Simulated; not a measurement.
## YCoC: which magnetic order is lowest

Wanted: the moments of YCoC and the energy of each order that was tried.

Main program and level: unnamed code; PBEsol; plane-wave spin-polarised DFT, collinear, PAW, self-consistent single point; PAW set soft_1.

### Step 1. The starting structure

Symmetry: P4/mmm, No. 123, tetragonal system. Conventional cell: a = 3.568 Å, b = 3.568 Å, c = 3.619 Å, α = 90.00°, β = 90.00°, γ = 90.00°. Nearest to Y lie 4 C at 2.52 Å. Co has 2 C at 1.81 Å nearest. Nearest to C lie 2 Co at 1.81 Å and 4 Y at 2.52 Å. Farther neighbours are not listed.

### Step 2. Start 1: ferro +

A self-consistent run from these starting moments shows which magnetic state they lead to.

All moments start parallel, the simplest order.

Contents of input.yaml:

```yaml
crystal:
  lattice:
    - [3.567933, 0.0, 0.0]
    - [0.0, 3.567933, 0.0]
    - [0.0, 0.0, 3.619114]
  atoms:
    - { symbol: "Y", position: [0.0, 0.0, 0.0] }
    - { symbol: Co, position: [0.5, 0.5, 0.5], spin: 2.0 }
    - { symbol: C, position: [0.5, 0.5, 0.0] }
magnetization:
  spin_polarized: true
kpoints:
  mp_grid: { grid: [12, 12, 12] }
hamiltonian:
  xc: pbesol
  pseudopotentials: { kind: paw, paw: { folder: soft_1 }, xc_functional: pbe }
scf:
  occupations: { method: fermi_dirac, width: 0.1 }
  lower_state_search: "off"
checkpoint:
  write: ground.run
  compress: false
  write_wavefunctions: false
  write_every: 100000
```

The run is started by

```
dft run input.yaml --threads 4 --pin off --max-ram 8192MiB --backend cpu --events-out ev --progress --plain --runs-dir out
```

Numbers of over 12 decimals in the logs are rounded to 6 here.

Output:

```text
Engine: dft, x86_64-unknown-linux-gnu
Pseudopotentials: kind: paw
Pseudopotential: Y, paw, valence charge 11, recommended cutoff 420 eV (normal), soft_1/Y.paw
Pseudopotential: Co, paw, valence charge 17, recommended cutoff 420 eV (normal), soft_1/Co.paw
Pseudopotential: C, paw, valence charge 4, recommended cutoff 420 eV (normal), soft_1/C.paw
Functional definition: PBEsol
  exchange = pbesol_x
  correlation = pbesol_c
Crystal: 3 atoms, lattice volume = 46.072 Å³
Basis set: ecut = 420 eV, 897 PW (Γ)
Bands: 21, of which v1, the nominal top of the filled ones, is band 16 counted from 1 (15 counted from 0)
Symmetry: 16 space group operations
Space group: P4/mmm (ITA 123), of the structure as read, at distance tolerance 3.6e-5 Å
Magnetic group: BNS 123.339 (UNI 999), of the structure as read, at distance tolerance 3.6e-5 Å
k-points: 196 of 1728
Non-local potential: Y, projectors of the file, l = 0: 3, l = 1: 2, l = 2: 2, l = 3: 1
Non-local potential: Co, projectors of the file, l = 0: 3, l = 1: 2, l = 2: 3, l = 3: 1
Non-local potential: C, projectors of the file, l = 0: 2, l = 1: 2, l = 2: 1
PAW form: soft (Blöchl's): semilocal exchange-correlation on the pseudo side does not see the compensation charge
PAW frozen core: Y, regenerated for the run's functional, and the local potential with it (the file was generated under x = pbe(κ = 0.804, μ = 0.219515), c = pbe(β = 0.066725))
PAW frozen core: Co, regenerated for the run's functional, and the local potential with it (the file was generated under x = pbe(κ = 0.804, μ = 0.219515), c = pbe(β = 0.066725))
PAW frozen core: C, regenerated for the run's functional, and the local potential with it (the file was generated under x = pbe(κ = 0.804, μ = 0.219515), c = pbe(β = 0.066725))
PAW one-centre angular grid: Y, 590 points (default); XC on 64 Gauss nodes
PAW one-centre angular grid: Co, 590 points (default); XC on 64 Gauss nodes
PAW one-centre angular grid: C, 110 points (default); XC on 64 Gauss nodes
Initial density: superposition of atomic densities (chi_scale 0.1, normalization cell, long waves kept (reshape's long-wave potential 0.00 eV rms))
Starting moments: Σ|m| = 2 μB on 1 of 3 sites
Initial wavefunctions: pseudopotential atomic-orbital guess
Functional: x = pbesol(κ = 0.804, μ = 0.123457), c = pbesol(β = 0.046)
SCF iter   1: F=—  HF=-9136.468865 eV  |F-HF|=—  |Δ(HF+E_count)|=         —  Δρ=9.28e-2 (↑9.28e-2 ↓5.36e-2)  dr2=8.54e0  dr2_m=2.86e-1  M=1.308 μB ∫|m|=1.684 μB  β_m=0.30  ethr=3.10e-3  ⟨swp⟩=4.5  Hψ=31107  notcnv=0
preconditioner: auto → Kerker (q_TF=auto, 2.567 Å⁻¹)  [metal: Δε(μ)=0.006 eV  Ē_g=11.625 eV  σ=0.100 eV  W_gap=0.02  n_scr=18 (ndim 8)  ℏωp=25.7 eV  f_vac=0.000  D(μ)=2.38/eV (n_scr^D=26)]
spin=Collinear: Kerker preconditioning applied to the charge; magnetization (m = ρ↑ − ρ↓) channel mixes plain (no charge-response kernel on spin).
SCF iter   2: F=—  HF=-9136.085532 eV  |F-HF|=—  |Δ(HF+E_count)|=   3.83e-1  Δρ=1.31e-1 (↑2.14e-2 ↓1.31e-1)  dr2=7.05e0  dr2_m=1.77e0  M=0.659 μB ∫|m|=0.893 μB  β_m=0.30  ethr=3.10e-3  ⟨swp⟩=2.8  Hψ=20003  notcnv=0
SCF iter   3: F=—  HF=-9135.670534 eV  |F-HF|=—  |Δ(HF+E_count)|=   4.15e-1  Δρ=3.79e-2 (↑3.58e-2 ↓3.79e-2)  dr2=7.01e-1  dr2_m=4.53e-1  M=0.805 μB ∫|m|=1.114 μB  β_m=0.30  ethr=3.10e-3  ⟨swp⟩=2.1  Hψ=15474  notcnv=0
SCF iter   4: F=—  HF=-9135.600844 eV  |F-HF|=—  |Δ(HF+E_count)|=   6.97e-2  Δρ=3.56e-2 (↑2.51e-2 ↓3.56e-2)  dr2=1.63e-1  dr2_m=3.65e-1  M=0.719 μB ∫|m|=1.021 μB  β_m=0.30  ethr=2.19e-3  ⟨swp⟩=2.1  Hψ=13673  notcnv=0
SCF iter   5: F=—  HF=-9135.606909 eV  |F-HF|=—  |Δ(HF+E_count)|=   6.06e-3  Δρ=2.66e-2 (↑2.20e-2 ↓2.66e-2)  dr2=5.29e-2  dr2_m=2.44e-1  M=0.673 μB ∫|m|=0.971 μB  β_m=0.30  ethr=5.10e-4  ⟨swp⟩=2.0  Hψ=13078  notcnv=0
SCF iter   6: F=—  HF=-9135.612933 eV  |F-HF|=—  |Δ(HF+E_count)|=   6.02e-3  Δρ=2.14e-2 (↑2.14e-2 ↓1.66e-2)  dr2=8.06e-3  dr2_m=1.52e-1  M=0.649 μB ∫|m|=0.944 μB  β_m=0.30  ethr=1.65e-4  ⟨swp⟩=2.1  Hψ=11119  notcnv=0
SCF iter   7: F=—  HF=-9135.626535 eV  |F-HF|=—  |Δ(HF+E_count)|=   1.36e-2  Δρ=1.71e-2 (↑1.71e-2 ↓1.68e-2)  dr2=9.28e-4  dr2_m=1.21e-1  M=0.605 μB ∫|m|=0.889 μB  β_m=0.30  ethr=2.52e-5  ⟨swp⟩=1.9  Hψ=11213  notcnv=0
SCF iter   8: F=—  HF=-9135.635002 eV  |F-HF|=—  |Δ(HF+E_count)|=   8.47e-3  Δρ=1.47e-2 (↑1.47e-2 ↓1.41e-2)  dr2=2.40e-4  dr2_m=8.75e-2  M=0.576 μB ∫|m|=0.851 μB  β_m=0.30  ethr=2.90e-6  ⟨swp⟩=2.0  Hψ=14748  notcnv=0
SCF iter   9: F=—  HF=-9135.641281 eV  |F-HF|=—  |Δ(HF+E_count)|=   6.28e-3  Δρ=1.44e-2 (↑1.22e-2 ↓1.44e-2)  dr2=2.54e-3  dr2_m=7.45e-2  M=0.539 μB ∫|m|=0.802 μB  β_m=0.30  ethr=7.51e-7  ⟨swp⟩=2.0  Hψ=13559  notcnv=0
Mixer restart at iter 9: flushing history
spin-set hold released at iteration 9 (site moments contracting): the magnetisation degrees of freedom join the quasi-Newton model from the next iteration; the mixer history was flushed
[...]
SCF iter  16: F=—  HF=-9135.671063 eV  |F-HF|=—  |Δ(HF+E_count)|=   1.11e-3  Δρ=6.16e-4 (↑6.16e-4 ↓3.81e-4)  dr2=1.16e-4  dr2_m=4.44e-5  M=0.090 μB ∫|m|=0.127 μB  β_m=0.96  ethr=7.51e-7  ⟨swp⟩=2.5  Hψ=15888  notcnv=0
SCF iter  17: F=—  HF=-9135.671273 eV  |F-HF|=—  |Δ(HF+E_count)|=   2.09e-4  Δρ=1.22e-3 (↑7.67e-4 ↓1.22e-3)  dr2=1.37e-3  dr2_m=3.24e-5  M=0.056 μB ∫|m|=0.080 μB  β_m=0.98  ethr=3.62e-7  ⟨swp⟩=2.0  Hψ=13571  notcnv=0  recentre
SCF iter  18: F=—  HF=-9135.671187 eV  |F-HF|=—  |Δ(HF+E_count)|=   8.54e-5  Δρ=4.04e-4 (↑4.04e-4 ↓9.43e-5)  dr2=5.43e-5  dr2_m=2.17e-5  M=0.055 μB ∫|m|=0.079 μB  β_m=0.99  ethr=3.62e-7  ⟨swp⟩=2.0  Hψ=13932  notcnv=0
SCF iter  19: F=—  HF=-9135.671268 eV  |F-HF|=—  |Δ(HF+E_count)|=   8.09e-5  Δρ=4.09e-4 (↑4.09e-4 ↓2.59e-4)  dr2=1.71e-4  dr2_m=2.55e-6  M=0.024 μB ∫|m|=0.033 μB  β_m=1.00  ethr=1.70e-7  ⟨swp⟩=2.1  Hψ=14686  notcnv=0
SCF iter  20: F=—  HF=-9135.671277 eV  |F-HF|=—  |Δ(HF+E_count)|=   8.91e-6  Δρ=3.30e-4 (↑3.30e-4 ↓2.73e-4)  dr2=1.41e-4  dr2_m=3.76e-7  M=0.009 μB ∫|m|=0.012 μB  β_m=1.00  ethr=1.70e-7  ⟨swp⟩=2.0  Hψ=11100  notcnv=0
SCF iter  21: F=—  HF=-9135.671261 eV  |F-HF|=—  |Δ(HF+E_count)|=   1.65e-5  Δρ=1.20e-4 (↑1.20e-4 ↓3.66e-5)  dr2=3.89e-6  dr2_m=1.75e-6  M=-0.015 μB ∫|m|=0.022 μB  β_m=1.00  ethr=1.70e-7  ⟨swp⟩=2.0  Hψ=13005  notcnv=0
SCF iter  22: F=—  HF=-9135.671267 eV  |F-HF|=—  |Δ(HF+E_count)|=   5.78e-6  Δρ=5.11e-5 (↑5.11e-5 ↓3.27e-5)  dr2=2.26e-6  dr2_m=4.33e-8  M=-0.002 μB ∫|m|=0.003 μB  β_m=1.00  ethr=1.22e-8  ⟨swp⟩=2.3  Hψ=15268  notcnv=0
iter 23 did not close the SCF: its close was put off for a magnetic moment that had not settled (scf_convergence_deferred on its scf_iter line)
SCF iter  23: F=-9135.671266 eV  HF=-9135.671266 eV  |F-HF|=5.27e-8  |Δ(HF+E_count)|=   1.37e-7  Δρ=7.75e-6 (↑7.75e-6 ↓6.98e-6)  dr2=5.42e-8  dr2_m=1.41e-10  M=0.000 μB ∫|m|=0.000 μB  β_m=1.00  ethr=3.13e-10  ⟨swp⟩=1.9  Hψ=22851  notcnv=0
SCF iter  24: F=-9135.671266 eV  HF=-9135.671266 eV  |F-HF|=1.16e-9  |Δ(HF+E_count)|=   1.74e-8  Δρ=1.01e-6 (↑7.77e-7 ↓1.01e-6)  dr2=1.28e-9  dr2_m=9.36e-12  M=0.000 μB ∫|m|=0.000 μB  ethr=1.69e-10  ⟨swp⟩=1.2  Hψ=20055  notcnv=0
WARN: the starting moments were not kept: the SCF closed with an absolute magnetisation of 3.6e-5 μB, where they sum to 2 μB in size (1 site). That is at most 0.1 of that sum. Measured as dr2_m measures the in/out step, that magnetisation stands 2.3e-9 eV from none, at or under the dr2_threshold of 1.0e-7 eV: it is no larger than a step whose dr2_m would equal this threshold. The system may hold no moment; this SCF s [...]
SCF 1 converged in 24 iterations: F = -9135.671266 eV  dr2 = 1.28e-9
  greatest PAW one-centre occupation: 1.000 electrons in one spin orbital (limit 2), on the Co atom at site 1 (counted from 0), in its partial waves of l = 1
SCF converged after 24 iterations
Magnetization: 0.0000 μB (16.0000 up, 16.0000 down)
Absolute magnetization: 0.0000 μB (∫|ρ↑−ρ↓|, with the PAW one-centre terms)
Spin contamination: 0.0000 ħ² per cell (⟨S²⟩ above its minimum at these occupations)
Per-site moments (μB) at R_I (Å): [(-8.764538113513449e-7, 1.040700), (2.7963663794558338e-5, 0.7464422625), (6.093161360294721e-8, 0.7464422625)]
Free energy (F): -9135.671266 eV
Harris-Foulkes:  -9135.671266 eV  (|F-HF|=1.16e-9)
Internal energy: -9135.603801 eV  (E = F + TS)
E sigma→0 (E₀):  -9135.637533 eV
Entropy (-TS):   -0.067466 eV (-22.489 meV/atom)
Fermi energy:    12.055074 eV
--- Per-component energies (eV) ---
  E_band       = -415.496834
  E_kinetic    = 693.498954
  E_local      = -4261.028427  (includes V_loc(G=0)·N_el)
  E_nonlocal   = 485.863051
  E_hartree    = 1822.846300
  E_xc         = -316.232791
  E_vxc        = -381.930376  (∫ρ·V_xc dr)
  E_paw        = -4396.430529  (= ΣΔE_a)
  E_vpaw       = -597.589945  (= ΣTr[D̂ρ^β])
  E_aug_tail   = 0.000028  (compensation charges beyond the density's cutoff)
  E_ewald      = -3164.478680
  E_core_change = 0.358293  (= ΣΔE_core)
  E_smearing   = -0.067466  (= −TS)
  E_closure    = 0.000000  (closes the sum)
  Σ components = -9135.671266   (vs F -9135.671266, Δ=0.00e0)
```

The job ended after 4.9 s (4 threads of AMD EPYC 9R45, shared host; peak memory 0.57 GiB).

The site moment vanishes on all atoms.

The run ends non-magnetic by the rule used here (no moment over 0.15 μB; the largest is 0.000).

### Step 3. Start 2: antiferro q=(1/2,1/2,1/2) +−

Wavevectors q are in fractions of the reciprocal vectors of the first cell as typed.

Now an order with opposed moments, at the same cutoff and smearing.

The cell is doubled to 6 atoms to hold this order.

input.yaml, the sections that differ from step 2:

```yaml
crystal:
  lattice:
    - [7.135866, 0.0, 0.0]
    - [3.567933, 3.567933, 0.0]
    - [3.567933, 0.0, 3.619114]
  atoms:
    - { symbol: "Y", position: [0.0, 0.0, 0.0] }
    - { symbol: "Y", position: [0.5, 0.0, 0.0] }
    - { symbol: Co, position: [0.75, 0.5, 0.5], spin: 2.0 }
    - { symbol: Co, position: [0.25, 0.5, 0.5], spin: -2.0 }
    - { symbol: C, position: [0.0, 0.5, 0.0] }
    - { symbol: C, position: [0.5, 0.5, 0.0] }
kpoints:
  mp_grid: { grid: [6, 12, 12] }
# magnetization, hamiltonian, scf, checkpoint: as in step 2
```

Output:

```text
[...]
Crystal: 6 atoms, lattice volume = 92.144 Å³
Basis set: ecut = 420 eV, 1809 PW (Γ)
Bands: 41, of which v1, the nominal top of the filled ones, is band 32 counted from 1 (31 counted from 0)
Symmetry: 16 space group operations
[...]
k-points: 100 of 864
[...]
Starting moments: Σ|m| = 4 μB on 2 of 6 sites
Starting magnetic order: antiferromagnet; a translation exchanges its spin sublattices: spin-degenerate at every k-point
[...]
SCF iter   1: F=—  HF=-18273.133894 eV  |F-HF|=—  |Δ(HF+E_count)|=         —  Δρ=7.35e-2 (↑7.35e-2 ↓7.35e-2)  dr2=1.68e1  dr2_m=2.90e-1  M=0.000 μB ∫|m|=3.467 μB  β_m=0.30  ethr=3.10e-3  ⟨swp⟩=5.4  Hψ=14423  notcnv=0  defer=4
[...]
SCF iter  20: F=-18271.347569 eV  HF=-18271.347569 eV  |F-HF|=1.06e-9  |Δ(HF+E_count)|=   1.04e-8  Δρ=9.47e-7 (↑9.47e-7 ↓9.47e-7)  dr2=1.45e-9  dr2_m=3.81e-10  M=0.000 μB ∫|m|=1.245 μB  ethr=1.21e-11  ⟨swp⟩=1.0  Hψ=11901  notcnv=0
SCF 1 converged in 20 iterations: F = -18271.347569 eV  dr2 = 1.45e-9
[...]
SCF converged after 20 iterations
Magnetization: 0.0000 μB (32.0000 up, 32.0000 down)
Absolute magnetization: 1.2460 μB (∫|ρ↑−ρ↓|, with the PAW one-centre terms)
[...]
Per-site moments (μB) at R_I (Å): [(-3.3510859865940004e-17, 1.040700), (3.3510859865940017e-17, 1.040700), (0.476255, 0.7464422625), (-0.476255, 0.7464422625), (8.026322656116867e-18, 0.7464422625), (-8.026322656116851e-18, 0.7464422625)]
Free energy (F): -18271.347569 eV
[...]
Internal energy: -18271.226833 eV  (E = F + TS)
E sigma→0 (E₀):  -18271.287201 eV
Entropy (-TS):   -0.120737 eV (-20.123 meV/atom)
Fermi energy:    12.057656 eV
[...]
```

Elapsed: 4.3 s, on 4 threads; peak memory 0.79 GiB; 16 s of CPU time.

Site moment by atom:

| atom | site moment (μB) |
| --- | --- |
| Y1 | 0.000 |
| Y2 | 0.000 |
| Co3 | 0.476 |
| Co4 | -0.476 |
| C5 | 0.000 |
| C6 | 0.000 |

The run ends antiferromagnetic, with moments up to 0.476 μB, 0.839 meV an atom below the first run in free energy.

### Step 4. Order 3, typed as antiferro q=(0,0,1/2) +−

A self-consistent run from these starting moments shows which magnetic state they lead to.

This order needs a doubled cell of 6 atoms.

This run holds the same structure in another cell (a 7.136 → 3.568 Å, b 5.046 → 3.568 Å, c 5.082 → 7.238 Å, α 60.2 → 90.0°, β 45.4 → 90.0°, γ 45.0 → 90.0°).

input.yaml, the sections that differ from step 3:

```yaml
crystal:
  lattice:
    - [3.567933, 0.0, 0.0]
    - [0.0, 3.567933, 0.0]
    - [0.0, 0.0, 7.238228]
  atoms:
    - { symbol: "Y", position: [0.0, 0.0, 0.0] }
    - { symbol: "Y", position: [0.0, 0.0, 0.5] }
    - { symbol: Co, position: [0.5, 0.5, 0.25], spin: 2.0 }
    - { symbol: Co, position: [0.5, 0.5, 0.75], spin: -2.0 }
    - { symbol: C, position: [0.5, 0.5, 0.0] }
    - { symbol: C, position: [0.5, 0.5, 0.5] }
kpoints:
  mp_grid: { grid: [12, 12, 6] }
# magnetization, hamiltonian, scf, checkpoint: as in step 3
```

Output:

```text
[...]
Crystal: 6 atoms, lattice volume = 92.144 Å³
Basis set: ecut = 420 eV, 1781 PW (Γ)
Bands: 41, of which v1, the nominal top of the filled ones, is band 32 counted from 1 (31 counted from 0)
Symmetry: 16 space group operations
[...]
k-points: 112 of 864
[...]
Starting moments: Σ|m| = 4 μB on 2 of 6 sites
[...]
Per-site moments (μB) at R_I (Å): [(2.885781169794098e-16, 1.040700), (-2.8908722423466405e-16, 1.040700), (0.358667, 0.7464422625), (-0.358667, 0.746442), (-3.2421042079173987e-16, 0.746442), (2.9602576601368555e-16, 0.7464422625)]
Free energy (F): -18271.344618 eV
[...]
Internal energy: -18271.208506 eV  (E = F + TS)
E sigma→0 (E₀):  -18271.276562 eV
Entropy (-TS):   -0.136112 eV (-22.685 meV/atom)
Fermi energy:    12.071682 eV
[...]
[key lines of the parts left out:]
SCF converged after 22 iterations
Magnetization: 0.0000 μB (32.0000 up, 32.0000 down)
```

The job ended after 4.7 s (4 threads; peak memory 0.81 GiB; 17 s of CPU time).

Site moment by atom:

| atom | site moment (μB) |
| --- | --- |
| Y1 | 0.000 |
| Y2 | 0.000 |
| Co3 | 0.359 |
| Co4 | -0.359 |
| C5 | 0.000 |
| C6 | 0.000 |

The run ends antiferromagnetic, with moments up to 0.359 μB, 0.348 meV an atom below the first run in free energy.

(Part 1 of 2 ends here.)

[Logs and program files are shortened in this print: banners, set-up blocks, solver, clock and traceback lines can be left out without a mark of their own.]

[Logs are printed without paths, hosts, clocks, repeated set-up lines and the standing remarks that a program may print on its own settings, such as how far it seeks lower states.]

[Hosts, paths, dates, database ids (printed as entryN), source tags and the programs' standing remarks are cut or masked in the printed files.]

[Where a cell is said to come from a database of computed structures, the database is the Materials Project.]
